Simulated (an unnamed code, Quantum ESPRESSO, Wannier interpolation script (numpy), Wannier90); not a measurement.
# Berry curvature and Hall response of FeNi, part 2 of 3

Wanted: a Wannier model of FeNi with spin–orbit coupling, checked against the run, and its Hall response.

Quantum ESPRESSO and Wannier90; PBE, plane waves, spinors with spin–orbit coupling; Wannier interpolation.

So far. Step 2 (The state with spin–orbit coupling): The run ends ferromagnetic, in the typed pattern.

**7. Check of the interpolation**

Level of this step: PBE plane-wave DFT on spinors with spin-orbit coupling, PseudoDojo norm-conserving fully relativistic potentials; Wannier interpolation (Wannier90).

Before any sum the model is held against the path.

File w.win:

```
(the same file with)
geninterp = true
```

Command:

```console
> OMP_NUM_THREADS=1 postw90.x w > geninterp.out
```

What it wrote:

```text
[excerpt: banners, tables of k-points and intermediate centres left out]
                                    SYSTEM
                                    ------
                              Lattice Vectors (Ang)
                    a_1     2.533000   0.000000   0.000000
                    a_2     0.000000   2.533000   0.000000
                    a_3     0.000000   0.000000   3.582000
                   Unit Cell Volume:      22.98243  (Ang^3)
                        Reciprocal-Space Vectors (Ang^-1)
                    b_1     2.480531   0.000000   0.000000
                    b_2     0.000000   2.480531   0.000000
                    b_3     0.000000   0.000000   1.754100
 *----------------------------------------------------------------------------*
 |   Site       Fractional Coordinate          Cartesian Coordinate (Ang)     |
 +----------------------------------------------------------------------------+
 | fe   1   0.00000   0.00000   0.00000   |    0.00000   0.00000   0.00000    |
 | ni   1   0.50000   0.50000   0.50000   |    1.26650   1.26650   1.79100    |
 *----------------------------------------------------------------------------*
 *-------------------------------- POSTW90 -----------------------------------*
 |  Number of Wannier Functions               :                36             |
 |  Number of electrons per state             :                 1             |
 |  Scissor shift applied to conduction bands :             0.000             |
 |  Number of valence bands                   :       not defined             |
 |  Fermi energy (eV)                         :             0.000             |
 |  Output verbosity (1=low, 5=high)          :                 1             |
 |  Timing Level (1=low, 5=high)              :                 1             |
[... cut ...]
 *----------------------------------------------------------------------------*
 *----------------------------------------------------------------------------*
 *------------------------Generic Band Interpolation--------------------------*
 |  Compute Properties at given k-points      :                 T             |
 |  Calculate band gradients                  :                 F             |
 |  Write data into a single file             :                 T             |
 *----------------------------------------------------------------------------*
 *---------------------------------- K-MESH ----------------------------------*
 +----------------------------------------------------------------------------+
 |                    Distance to Nearest-Neighbour Shells                    |
 |                    ------------------------------------                    |
 |          Shell             Distance (Ang^-1)          Multiplicity         |
 |          -----             -----------------          ------------         |
 +----------------------------------------------------------------------------+
 | The b-vectors are chosen automatically                                     |
 | The following shells are used:                       1,  2                 |
 +----------------------------------------------------------------------------+
 |                        Shell   # Nearest-Neighbours                        |
 |                        -----   --------------------                        |
 |                          1               2                                 |
 |                          2               4                                 |
 +----------------------------------------------------------------------------+
 | Completeness relation is fully satisfied [Eq. (B1), PRB 56, 12847 (1997)]  |
 +----------------------------------------------------------------------------+
 |                  b_k Vectors (Ang^-1) and Weights (Ang^2)                  |
 |                  ----------------------------------------                  |
 |            No.         b_k(x)      b_k(y)      b_k(z)        w_b           |
 |            ---        --------------------------------     --------        |
 +----------------------------------------------------------------------------+
 |                           b_k Directions (Ang^-1)                          |
 |                           -----------------------                          |
 |            No.           x           y           z                         |
 |            ---        --------------------------------                     |
 +----------------------------------------------------------------------------+
 Reading restart information from file w.chk :
 written on   at 20:01:33 ... done
 *---------------------------------------------------------------------------*
 |                      Generic Band Interpolation routines                  |
 *---------------------------------------------------------------------------*
 |                                All done.                                  |
 *---------------------------------------------------------------------------*
 *===========================================================================*
 *===========================================================================*
 All done: postw90 exiting
```

Wannier model against the run's bands. The electronic bands at the labelled points (eV, zero at the Fermi level; # counts the bands kept):

| point | #15 | #16 | #17 | #18 | #19 | #20 | #21 | #22 |
| --- | --- | --- | --- | --- | --- | --- | --- | --- |
| Γ | -0.79 | -0.66 | -0.58 | -0.41 | 0.43 | 1.71 | 1.79 | 2.19 |
| halfway | -1.01 | -0.92 | -0.80 | -0.56 | -0.53 | 0.70 | 1.50 | 1.54 |
| X | -1.36 | -1.14 | -0.82 | -0.72 | 0.62 | 0.94 | 1.04 | 1.31 |
| halfway | -1.01 | -0.76 | 0.66 | 0.69 | 0.85 | 1.34 | 1.50 | 1.89 |
| M | 0.36 | 0.70 | 1.45 | 1.45 | 1.83 | 2.52 | 2.53 | 2.53 |
| halfway | -1.30 | -1.16 | -0.65 | 0.20 | 0.21 | 0.88 | 0.98 | 1.53 |
| Γ | -0.79 | -0.66 | -0.58 | -0.41 | 0.43 | 1.71 | 1.79 | 2.19 |
| halfway | -1.07 | -0.97 | -0.91 | -0.40 | -0.40 | -0.39 | 0.90 | 1.33 |
| Z | -1.43 | -1.31 | -1.08 | -0.98 | -0.87 | -0.38 | 0.38 | 0.92 |
| halfway | -1.03 | -0.96 | -0.87 | -0.82 | -0.76 | -0.61 | 1.19 | 1.29 |
| R | -0.79 | -0.45 | -0.37 | -0.23 | -0.22 | -0.18 | 0.59 | 1.53 |

The same for DFT:

| point | #15 | #16 | #17 | #18 | #19 | #20 | #21 | #22 |
| --- | --- | --- | --- | --- | --- | --- | --- | --- |
| Γ | -0.79 | -0.66 | -0.58 | -0.41 | 0.43 | 1.71 | 1.79 | 2.19 |
| X | -1.37 | -1.16 | -0.85 | -0.73 | 0.60 | 0.93 | 1.04 | 1.31 |
| M | 0.40 | 0.75 | 1.48 | 1.48 | 1.86 | 2.31 | 2.31 | 2.31 |
| Γ | -0.79 | -0.66 | -0.58 | -0.41 | 0.43 | 1.71 | 1.79 | 2.19 |
| Z | -1.43 | -1.31 | -1.08 | -0.98 | -0.87 | -0.38 | 0.38 | 0.92 |
| R | -0.77 | -0.45 | -0.44 | -0.39 | -0.34 | -0.33 | 0.57 | 1.54 |

Numbers from this step:

```
miss along the path near the Fermi energy, r.m.s.  : 0.0226 eV
miss along the path near the Fermi energy, largest : 0.2525 eV
```

**8. Hall conductivity by postw90**

postw90 sums the same curvature point by point at zero temperature, here on a coarse mesh as a check of size and sign.

File w.win:

```
(the same file with)
berry = true
berry_task = ahc
berry_kmesh = 15 15 12
berry_curv_adpt_kmesh = 5
berry_curv_adpt_kmesh_thresh = 200
fermi_energy_min = 17.0711
fermi_energy_max = 19.0711
fermi_energy_step = 0.1
```

Command:

```console
> OMP_NUM_THREADS=1 mpirun -n 2 postw90.x w > ahc.out
```

What it wrote:

```text
[excerpt: banners, tables of k-points and intermediate centres left out]
                                    SYSTEM
                                    ------
                              Lattice Vectors (Ang)
                    a_1     2.533000   0.000000   0.000000
                    a_2     0.000000   2.533000   0.000000
                    a_3     0.000000   0.000000   3.582000
                   Unit Cell Volume:      22.98243  (Ang^3)
                        Reciprocal-Space Vectors (Ang^-1)
                    b_1     2.480531   0.000000   0.000000
                    b_2     0.000000   2.480531   0.000000
                    b_3     0.000000   0.000000   1.754100
 *----------------------------------------------------------------------------*
 |   Site       Fractional Coordinate          Cartesian Coordinate (Ang)     |
 +----------------------------------------------------------------------------+
 | fe   1   0.00000   0.00000   0.00000   |    0.00000   0.00000   0.00000    |
 | ni   1   0.50000   0.50000   0.50000   |    1.26650   1.26650   1.79100    |
 *----------------------------------------------------------------------------*
 *-------------------------------- POSTW90 -----------------------------------*
 |  Number of Wannier Functions               :                36             |
 |  Number of electrons per state             :                 1             |
 |  Scissor shift applied to conduction bands :             0.000             |
 |  Number of valence bands                   :       not defined             |
 |  Fermi energy     :      21 steps from   17.071 to   19.071 eV             |
 |  Output verbosity (1=low, 5=high)          :                 1             |
 |  Timing Level (1=low, 5=high)              :                 1             |
[... cut ...]
 ==========     0.0000     0.0000  -154.1260
 Fermi energy (ev):   18.0711
  Points triggering refinement:    0( 0.00%)
 AHC (S/cm)       x          y          z
 ==========     0.0000    -0.0000  -133.1120
 Fermi energy (ev):   18.1711
  Points triggering refinement:    0( 0.00%)
 AHC (S/cm)       x          y          z
 ==========     0.0000    -0.0000  -169.4232
 Fermi energy (ev):   18.2711
  Points triggering refinement:    0( 0.00%)
 AHC (S/cm)       x          y          z
 ==========     0.0000    -0.0000   -87.8144
 Fermi energy (ev):   18.3711
  Points triggering refinement:    0( 0.00%)
 AHC (S/cm)       x          y          z
 ==========     0.0000    -0.0000   -58.5242
 Fermi energy (ev):   18.4711
  Points triggering refinement:    0( 0.00%)
 AHC (S/cm)       x          y          z
 ==========     0.0000    -0.0000   -32.4893
 Fermi energy (ev):   18.5711
  Points triggering refinement:    0( 0.00%)
 AHC (S/cm)       x          y          z
 ==========     0.0000    -0.0000    69.3207
 Fermi energy (ev):   18.6711
  Points triggering refinement:    0( 0.00%)
 AHC (S/cm)       x          y          z
 ==========    -0.0000    -0.0000   213.7932
 Fermi energy (ev):   18.7711
  Points triggering refinement:    0( 0.00%)
 AHC (S/cm)       x          y          z
 ==========    -0.0000    -0.0000   661.3244
 Fermi energy (ev):   18.8711
  Points triggering refinement:    4( 0.15%)
 AHC (S/cm)       x          y          z
 ==========    -0.0000    -0.0001   319.5087
 Fermi energy (ev):   18.9711
  Points triggering refinement:   16( 0.59%)
 AHC (S/cm)       x          y          z
 ==========     0.0000    -0.0000   211.3048
 Fermi energy (ev):   19.0711
  Points triggering refinement:    0( 0.00%)
 AHC (S/cm)       x          y          z
 ==========    -0.0000    -0.0000   132.6084
 *===========================================================================*
 *===========================================================================*
 All done: postw90 exiting
```

T = 0 K, mesh [15, 15, 12]. Anomalous Hall conductivity, xy against shift of the Fermi energy, zero at the Fermi energy typed for the model:

```csv
shift of the Fermi energy (eV),"anomalous Hall conductivity, xy (S/cm)"
-1.000,-286
-0.900,-2208
-0.800,-614
-0.700,-758
-0.600,-837
-0.500,-1014
-0.400,-444
-0.300,-209
-0.200,-460
-0.100,-154
0.000,-133
0.100,-169
0.200,-87.8
0.300,-58.5
0.400,-32.5
0.500,69.3
0.600,214
0.700,661
0.800,320
0.900,211
1.000,133
```

The scan is centred on the Fermi energy typed for the model. At zero temperature and on this coarse mesh it is a rough check: at zero shift it gives (0, 0, -133) S/cm, and the dense sum at 200 K, made further on, gives (0, 0, -160).

[end of part 2 of 3]

[Logs and program files are shortened in this print: banners, set-up blocks, solver, clock and traceback lines can be left out without a mark of their own.]

[Logs are printed without paths, hosts, clocks, repeated set-up lines and the standing remarks that a program may print on its own settings, such as how far it seeks lower states.]

[Hosts, paths, dates, database ids (printed as entryN), source tags and the programs' standing remarks are cut or masked in the printed files.]

[Where a cell is said to come from a database of computed structures, the database is the Materials Project.]

[Lattice constants of own cells that a recipe calls measured were typed without a cited source.]

[This study's Quantum ESPRESSO runs used version 7.5.]
